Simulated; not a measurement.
# V_O in CaO (Fm-3m), charge +2, part 2 of 2

Aim: the structure, spin and electronic states of V_O in CaO (Fm-3m) with charge +2. The model is a cell of 36 host atoms with 1 O taken out.

Plane-wave PAW DFT, r2SCAN; relaxation and single points of a defect supercell at fixed charge in a uniform background.

So far: The starting structure; Relaxing the atoms, r2SCAN.

### Step 3. Levels and charges at this geometry

Level of this step: plane-wave PAW DFT, r2SCAN; single point of a charged defect supercell on the structure relaxed with r2SCAN; PAW set soft_1.

The relaxed structure is kept and the sampling changed to a 2×2×2 shifted mesh. This run also reports how far each state near the gap is spread.

The sampling is now a 2×2×2 shifted mesh.

qp2.point/input.yaml

```yaml
crystal:
  checkpoint: "../qp2.relax.run"
  host: checkpoint
total_charge: 2
basis:
  ecutwfc: 500
  xc_grid: 2
hamiltonian:
  xc: r2scan
  pseudopotentials: { kind: paw, paw: { folder: soft_1 } }
kpoints:
  mp_grid: { grid: [2, 2, 2], shift: [0.5, 0.5, 0.5] }
scf:
  occupations: { method: fermi_dirac, width: 0.01 }
  max_iter: 60
output:
  forces: true
  eigenvalues: true
  charged_corrections:
    epsilon: 3.85
    static_epsilon: 16.67
    defect_position: [0.25, 0.5, 0.5]
  eigenstates: { localisation: true }
  populations: true
  band_densities: [{ bands: [v1, v1] }, { bands: [c1, c1] }]
  write_density: true
  write_potential: true
  volumetric_format: npy
checkpoint:
  read: "../qp2.relax.run"
  write: "../qp2.point.run"
  compress: false
  write_wavefunctions: false
  write_every: 100000
```

Command:

```
$ dft run input.yaml --threads 4 --pin off --max-ram 7536MiB --backend cpu --events-out ev --progress --plain --runs-dir out
```

Numbers of over 12 decimals in the logs are rounded to 6 here.

The log of the run:

```text
[...]
crystal.checkpoint: the structure is that of <dir>, a `relax` run, at its step 4: its result, under r2scan at a charge of 2 e; 35 atoms read, 0 with a starting moment; crystal.structure_sha256 for this input is
[...]
Crystal: 35 atoms, lattice volume = 496.230 Å³
Basis set: ecut = 500 eV, 12597 PW (Γ), exchange–correlation on 100×150×150 points (8 copies of the dense FFT grid, shifted against one another)
Bands: 175, of which v1, the nominal top of the filled ones, is band 140 counted from 1 (139 counted from 0)
Symmetry: 1 space group operations
[...]
k-points: 4 of 8 (time reversal used)
[...]
Stability of the state it starts from, as read at its close in the unpolarized treatment: not read negative (Ritz values of 1 − χ₀K, real part plus size of imaginary part, from 1.0 to 1.8, by its mixing steps under no symmetry)
[...]
SCF iter   6: F=-42540.432902 eV  HF=-42540.432902 eV  |F-HF|=2.78e-8  |Δ(HF+E_count)|=   6.17e-8  Δρ=3.28e-6  dr2=4.96e-8  dr2_τ=5.55e-9  ethr=3.57e-11  ⟨swp⟩=15.5  Hψ=4981  notcnv=0
SCF 1 converged in 6 iterations: F = -42540.432902 eV  dr2 = 4.96e-8
[...]
SCF converged after 6 iterations
Free energy (F): -42540.432902 eV
[...]
Internal energy: -42540.432902 eV  (E = F + TS)
E sigma→0 (E₀):  -42540.432902 eV
Fermi energy:    8.541595 eV
[...]
--- Forces (eV/Å), atoms counted from 1 ---
  atom   1  Ca    -0.00728392    -0.00616125    -0.00675474
  atom   2  O     -0.00246737    -0.00250121    -0.00399357
  [... 5 atoms left out ...]
  atom   8  O     -0.00236876     0.00195970    -0.00384524
  [... 1 atom left out ...]
  atom  10  Ca    -0.00473911    -0.00139583     0.00277515
  [... 2 atoms left out ...]
  atom  13  O     -0.00055642     0.00400431    -0.00458202
  atom  14  Ca    -0.00394304     0.00456364    -0.00047169
  [... 1 atom left out ...]
  atom  16  Ca    -0.01013149     0.00825149     0.01069131
  [... 8 atoms left out ...]
  atom  25  O     -0.00341477     0.00405749     0.00391438
  atom  26  Ca     0.00733825    -0.00813623    -0.00946492
  [... 1 atom left out ...]
  atom  28  Ca     0.00604906    -0.00228695    -0.00061687
  [... 3 atoms left out ...]
  atom  32  Ca     0.00588101     0.00164403    -0.00274916
  atom  33  O      0.00636174    -0.00493616    -0.00559419
  [... 2 atoms left out ...]
  max |Σ_I F_I| component: 1.61e-2 eV/Å
--- Charged-cell corrections in eV (Makov–Payne, q = +2.000 e, ε = 3.850 of the electrons, 16.670 with the ions) ---
[...]
E_corr1          = +2.649645  (monopole, q²α_M/2εL)
  F Makov-Payne    = n/a  (the rows are of the electrons' constant alone; dft place-levels tells what screens the charge)
[...]
--- Band table (eV) ---
[...]
[... further k-points left out ...]
--- Löwdin populations: 35 sites ---
  site symbol       q [e]
     0     Ca      8.3273
     1      O      7.3550
  [... 5 atoms left out ...]
     7      O      7.3508
  [... 1 atom left out ...]
     9     Ca      8.3279
  [... 2 atoms left out ...]
    12      O      7.3518
    13     Ca      8.3279
  [... 1 atom left out ...]
    15     Ca      8.3304
  [... 8 atoms left out ...]
    24      O      7.3493
    25     Ca      8.3304
  [... 1 atom left out ...]
    27     Ca      8.3279
  [... 3 atoms left out ...]
    31     Ca      8.3279
    32      O      7.3492
  [... 2 atoms left out ...]
  spilling = 0.018178 (of n_electrons = 280.000000)
--- Band densities, each state counted as filled ---
  window                                       electrons  max residual (eV)  cut levels
  bands: [v1, v1]                               2.000000             3.1e-9           0
  bands: [c1, c1]                               2.000000             4.2e-4           0
```

The job ended after 41 s (4 threads of Arm Neoverse V1, shared host; peak memory 2.3 GiB; 2.6 min of CPU time).

In the SCF lines HF is the Harris–Foulkes energy and dr2 the Hartree energy of the density residual, in eV; the loop may stop once dr2 is under the threshold and the program's other checks hold. Hψ counts applications of the Hamiltonian.

Under r2SCAN at a 2×2×2 shifted mesh the largest force component on this structure is 0.01 eV/Å.

From eigenstates.tsv, first k-point; energies on the run's zero. The participation number counts the atoms that a state is spread over, of 35; bands count from 0.

| spin | band | energy (eV) | occupation | participation | largest share on | share |
| --- | --- | --- | --- | --- | --- | --- |
| both | 134 | 6.856 | 2.00 | 16.3 | O27 | 0.11 |
| both | 135 | 6.899 | 2.00 | 11.7 | O17 | 0.16 |
| both | 136 | 7.015 | 2.00 | 14.5 | O2 | 0.12 |
| both | 137 | 7.030 | 2.00 | 13.6 | O17 | 0.10 |
| both | 138 | 7.210 | 2.00 | 14.7 | O2 | 0.10 |
| both | 139 | 7.220 | 2.00 | 15.7 | O27 | 0.11 |
| both | 140 | 9.860 | 0.00 | 9.5 | Ca10 | 0.13 |
| both | 141 | 12.207 | 0.00 | 21.0 | Ca10 | 0.09 |
| both | 142 | 12.428 | 0.00 | 28.5 | Ca26 | 0.06 |
| both | 143 | 12.517 | 0.00 | 26.5 | Ca28 | 0.06 |
| both | 144 | 12.610 | 0.00 | 23.4 | Ca26 | 0.06 |

Under r2SCAN at the first k-point of a 2×2×2 shifted mesh, the highest filled state is spread over 16 of 35 atoms, and the lowest empty one, 2.64 eV above it, is spread over 9 of 35 atoms.

Löwdin populations of the atoms near the centre, and their excess over far atoms of the same element, which can also hold differences between inequivalent host sites (the log counts sites from 0):

| atom | distance from the centre (Å) | electrons | excess |
| --- | --- | --- | --- |
| Ca14 | 2.56 | 8.328 | -0.004 |
| Ca32 | 2.56 | 8.328 | -0.004 |
| Ca10 | 2.57 | 8.328 | -0.004 |
| Ca28 | 2.57 | 8.328 | -0.004 |
| Ca26 | 2.60 | 8.330 | -0.002 |
| Ca16 | 2.60 | 8.330 | -0.002 |
| O13 | 3.32 | 7.352 | 0.002 |
| O25 | 3.33 | 7.349 | -0.001 |

Smooth density of the highest filled band in the bc plane at fractional x = 0.250, through the centre, with atoms of O within 0.45 Å of it.

Values in Å⁻³, 13 rows by 16 columns, each cell a mean:
```
0.00 0.00 0.00 0.00 0.00 0.00 0.00 0.00 0.00 0.00 0.00 0.01 0.01 0.01 0.00 0.00
0.00 0.01 0.03 0.02 0.00 0.00 0.01 0.05 0.02 0.00 0.00 0.01 0.07 0.10 0.02 0.00
0.00 0.00 0.04 0.03 0.00 0.00 0.00 0.03 0.07 0.02 0.00 0.00 0.02 0.12 0.07 0.01
0.00 0.00 0.00 0.00 0.00 0.00 0.00 0.00 0.00 0.01 0.00 0.00 0.00 0.01 0.01 0.01
0.00 0.00 0.00 0.00 0.00 0.00 0.00 0.00 0.00 0.00 0.00 0.00 0.00 0.00 0.00 0.00
0.00 0.01 0.04 0.01 0.00 0.00 0.00 0.00 0.00 0.00 0.00 0.00 0.03 0.03 0.00 0.00
0.00 0.00 0.06 0.06 0.00 0.00 0.00 0.00 0.00 0.00 0.00 0.00 0.02 0.08 0.02 0.00
0.00 0.00 0.01 0.02 0.01 0.00 0.00 0.00 0.00 0.00 0.00 0.00 0.00 0.02 0.02 0.00
0.00 0.00 0.00 0.00 0.00 0.00 0.00 0.00 0.00 0.00 0.00 0.00 0.00 0.00 0.00 0.00
0.00 0.02 0.03 0.01 0.00 0.00 0.01 0.02 0.00 0.00 0.00 0.00 0.01 0.01 0.00 0.00
0.00 0.03 0.15 0.07 0.01 0.00 0.01 0.06 0.06 0.01 0.00 0.00 0.02 0.06 0.01 0.00
0.00 0.00 0.04 0.07 0.02 0.00 0.00 0.00 0.03 0.02 0.00 0.00 0.00 0.02 0.01 0.00
0.00 0.00 0.00 0.01 0.00 0.00 0.00 0.00 0.00 0.00 0.00 0.00 0.00 0.00 0.00 0.00
```
Columns run along b (10.2 Å), rows up along c (10.2 Å). Atoms in or near the plane, at fractional coordinates: O at (0.17, 0.17), O at (0.17, 0.50), O at (0.17, 0.83), O at (0.50, 0.17), O at (0.50, 0.83), O at (0.83, 0.17), O at (0.83, 0.50), O at (0.83, 0.83).

Smooth density of the lowest empty band in the bc plane at fractional x = 0.250, through the centre, with atoms of O within 0.45 Å of it.

Values in Å⁻³, 13 rows by 16 columns, each cell a mean:
```
0.00 0.00 0.00 0.00 0.00 0.00 0.00 0.00 0.00 0.00 0.00 0.00 0.00 0.00 0.00 0.00
0.00 0.00 0.01 0.00 0.00 0.00 0.00 0.01 0.01 0.00 0.00 0.00 0.00 0.00 0.00 0.00
0.00 0.00 0.01 0.02 0.00 0.00 0.00 0.01 0.02 0.00 0.00 0.00 0.00 0.00 0.00 0.00
0.00 0.00 0.00 0.00 0.00 0.01 0.01 0.01 0.00 0.00 0.00 0.00 0.00 0.00 0.00 0.00
0.00 0.00 0.00 0.00 0.01 0.03 0.06 0.06 0.03 0.01 0.00 0.00 0.00 0.00 0.00 0.00
0.00 0.00 0.00 0.00 0.01 0.04 0.09 0.11 0.10 0.06 0.01 0.00 0.00 0.00 0.00 0.00
0.00 0.00 0.01 0.02 0.00 0.02 0.07 0.12 0.13 0.10 0.04 0.01 0.01 0.02 0.01 0.00
0.00 0.00 0.00 0.00 0.00 0.00 0.03 0.07 0.10 0.09 0.05 0.02 0.00 0.00 0.00 0.00
0.00 0.00 0.00 0.00 0.00 0.00 0.00 0.02 0.03 0.04 0.03 0.01 0.00 0.00 0.00 0.00
0.00 0.00 0.00 0.00 0.00 0.00 0.00 0.00 0.00 0.01 0.01 0.00 0.00 0.00 0.00 0.00
0.00 0.00 0.00 0.00 0.00 0.00 0.00 0.01 0.02 0.00 0.00 0.00 0.01 0.01 0.00 0.00
0.00 0.00 0.00 0.00 0.00 0.00 0.00 0.00 0.01 0.00 0.00 0.00 0.00 0.00 0.01 0.00
0.00 0.00 0.00 0.00 0.00 0.00 0.00 0.00 0.00 0.00 0.00 0.00 0.00 0.00 0.00 0.00
```
Columns run along b (10.2 Å), rows up along c (10.2 Å). Atoms in or near the plane, at fractional coordinates: O at (0.17, 0.17), O at (0.17, 0.50), O at (0.17, 0.83), O at (0.50, 0.17), O at (0.50, 0.83), O at (0.83, 0.17), O at (0.83, 0.50), O at (0.83, 0.83).

Electrostatic potential energy in the bc plane at fractional x = 0.250, through the centre, with atoms of O within 0.45 Å of it. With pseudopotentials it is smooth inside the atoms' cores, unlike the true potential.

Ten even steps from '_' (-29 eV) to '@' (12 eV), each cell a mean:
```
@@@@@@@@@@@@@@@@@@@@@@@@@@@@@@@@@@@@@@@@@@@@@@@@@@@@@@@@@@
@@@@@@@@@@@@@@@@@@@@@@@@@@@@@@@@@@@@@@@@@@@@@@@@@@@@@@@@@@
@@@@@@++--++%%@@@@@@@@@@##----##@@@@@@@@@@@@++::--%%@@@@@@
@@@@@@==____--@@@@@@@@@@##..__..**@@@@@@@@@@++____::%%@@@@
@@@@@@%%::__..**@@@@@@@@@@==____--@@@@@@@@@@%%==____++@@@@
@@@@@@@@%%++==%%@@@@@@@@@@@@##==**@@@@@@@@@@@@@@##++%%@@@@
@@@@@@@@@@@@@@@@@@@@@@@@@@@@@@@@@@@@@@@@@@@@@@@@@@@@@@@@@@
@@@@@@@@@@@@@@@@@@@@@@@@@@@@@@@@@@@@@@@@@@@@@@@@@@@@@@@@@@
@@@@@@@@@@@@@@@@@@@@@@@@@@@@@@@@@@@@@@@@@@@@@@@@@@@@@@@@@@
@@@@@@@@%%@@@@@@@@@@@@@@@@@@@@@@@@@@@@@@@@@@@@@@@@@@@@@@@@
@@@@@@==::==%%@@@@@@@@@@@@@@@@@@@@@@@@@@@@@@==::==%%@@@@@@
@@@@@@==____::%%@@@@@@@@@@@@@@@@@@@@@@@@@@@@==____::%%@@@@
@@@@@@%%::__..**@@@@@@@@@@@@@@@@@@@@@@@@@@@@%%--__..**@@@@
@@@@@@@@@@****%%@@@@@@@@@@@@@@@@@@@@@@@@@@@@@@@@**++%%@@@@
@@@@@@@@@@@@@@@@@@@@@@@@@@@@@@@@@@@@@@@@@@@@@@@@@@@@@@@@@@
@@@@@@@@@@@@@@@@@@@@@@@@@@@@@@@@@@@@@@@@@@@@@@@@@@@@@@@@@@
@@@@@@@@@@@@@@@@@@@@@@@@@@@@@@@@@@@@@@@@@@@@@@@@@@@@@@@@@@
@@@@@@@@@@@@@@@@@@@@@@@@@@%%%%@@@@@@@@@@@@@@%%%%@@@@@@@@@@
@@@@%%--::++%%@@@@@@@@@@##::..++@@@@@@@@@@@@--..--##@@@@@@
@@@@@@--____--@@@@@@@@@@%%..____++@@@@@@@@@@==____::%%@@@@
@@@@@@%%::__..##@@@@@@@@@@**::__--@@@@@@@@@@%%==__..**@@@@
@@@@@@@@%%****@@@@@@@@@@@@@@%%**##@@@@@@@@@@@@@@##**%%@@@@
@@@@@@@@@@@@@@@@@@@@@@@@@@@@@@@@@@@@@@@@@@@@@@@@@@@@@@@@@@
@@@@@@@@@@@@@@@@@@@@@@@@@@@@@@@@@@@@@@@@@@@@@@@@@@@@@@@@@@
```
Columns run along b (10.2 Å; values clipped at the 3rd and 97th percentile), rows up along c (10.2 Å). Atoms in or near the plane, at fractional coordinates: O at (0.17, 0.17), O at (0.17, 0.50), O at (0.17, 0.83), O at (0.50, 0.17), O at (0.50, 0.83), O at (0.83, 0.17), O at (0.83, 0.50), O at (0.83, 0.83).

From the caveats of place-levels on the r2SCAN run of this state at a 2×2×2 shifted mesh, each cut to its opening words:

- charge +2: its alignment with the host at atomic sites is doubtful: the mean over the far sites moves by +0.1993 eV from their farther parts to their nearer, more than [...]
- charge +2: its displacements don't fall off away from the defect: farther atoms stand 0.025 Å off the host's places

### Step 4. What came out

| Property | Result |
| --- | --- |
| charge | +2 |
| total moment | none, the run has no spin polarisation |
| energy gained in the first finished relaxation of this state as set up | 1.93 eV, from the randomly displaced start |
| largest displacement from the ideal sites | 0.20 Å |
| atoms nearest to the centre | Ca 2.56, Ca 2.56, Ca 2.57, Ca 2.57, Ca 2.60, Ca 2.60 Å |
| correction by place-levels, image charge and alignment (r2SCAN) | 0.46 eV |
| highest filled state at the first k-point | spread over 16 of 35 atoms |
| lowest empty state at the first k-point | 2.64 eV above it, spread over 9 of 35 atoms |

In words: At charge +2 the cell relaxes by 1.93 eV from its start (a figure that depends in part on that start) in its first finished relaxation; after the last one (r2SCAN) atoms stand up to 0.20 Å from the ideal sites; at the first k-point the highest filled state is spread over 16 of 35 atoms and the lowest empty one lies 2.64 eV above it. place-levels (r2SCAN) holds charge +2 at 0 μB, and puts (+2/+1) at 1.46 eV above the valence top, with a gap of 4.20 eV. The energy fell by 1.933 eV from the randomly displaced start; against the sites as typed, Ca16 ends farthest off, by 0.20 Å, once the mean shift is taken out. Against a neutral run at the same places, place-levels reads the difference in charge as narrow (0.47 Å where it is widest against the cell, wide from 0.96 Å); the carrier so read can be that of either run. Keep in mind: the images are only 6.8 Å apart; r2SCAN makes the gap too small and tends to spread out bound carriers.

[Logs are printed without paths, hosts, clocks, repeated set-up lines and the standing remarks that a program may print on its own settings, such as how far it seeks lower states.]

[Hosts, paths, dates, database ids (printed as entryN), source tags and the programs' standing remarks are cut or masked in the printed files.]

[A defect's name tells the site on which it was built; relaxed atoms can leave that site.]

[For some hosts the program warned that the k-mesh of the response run may be too coarse for force constants and the static dielectric constant; such warnings are not shown here.]
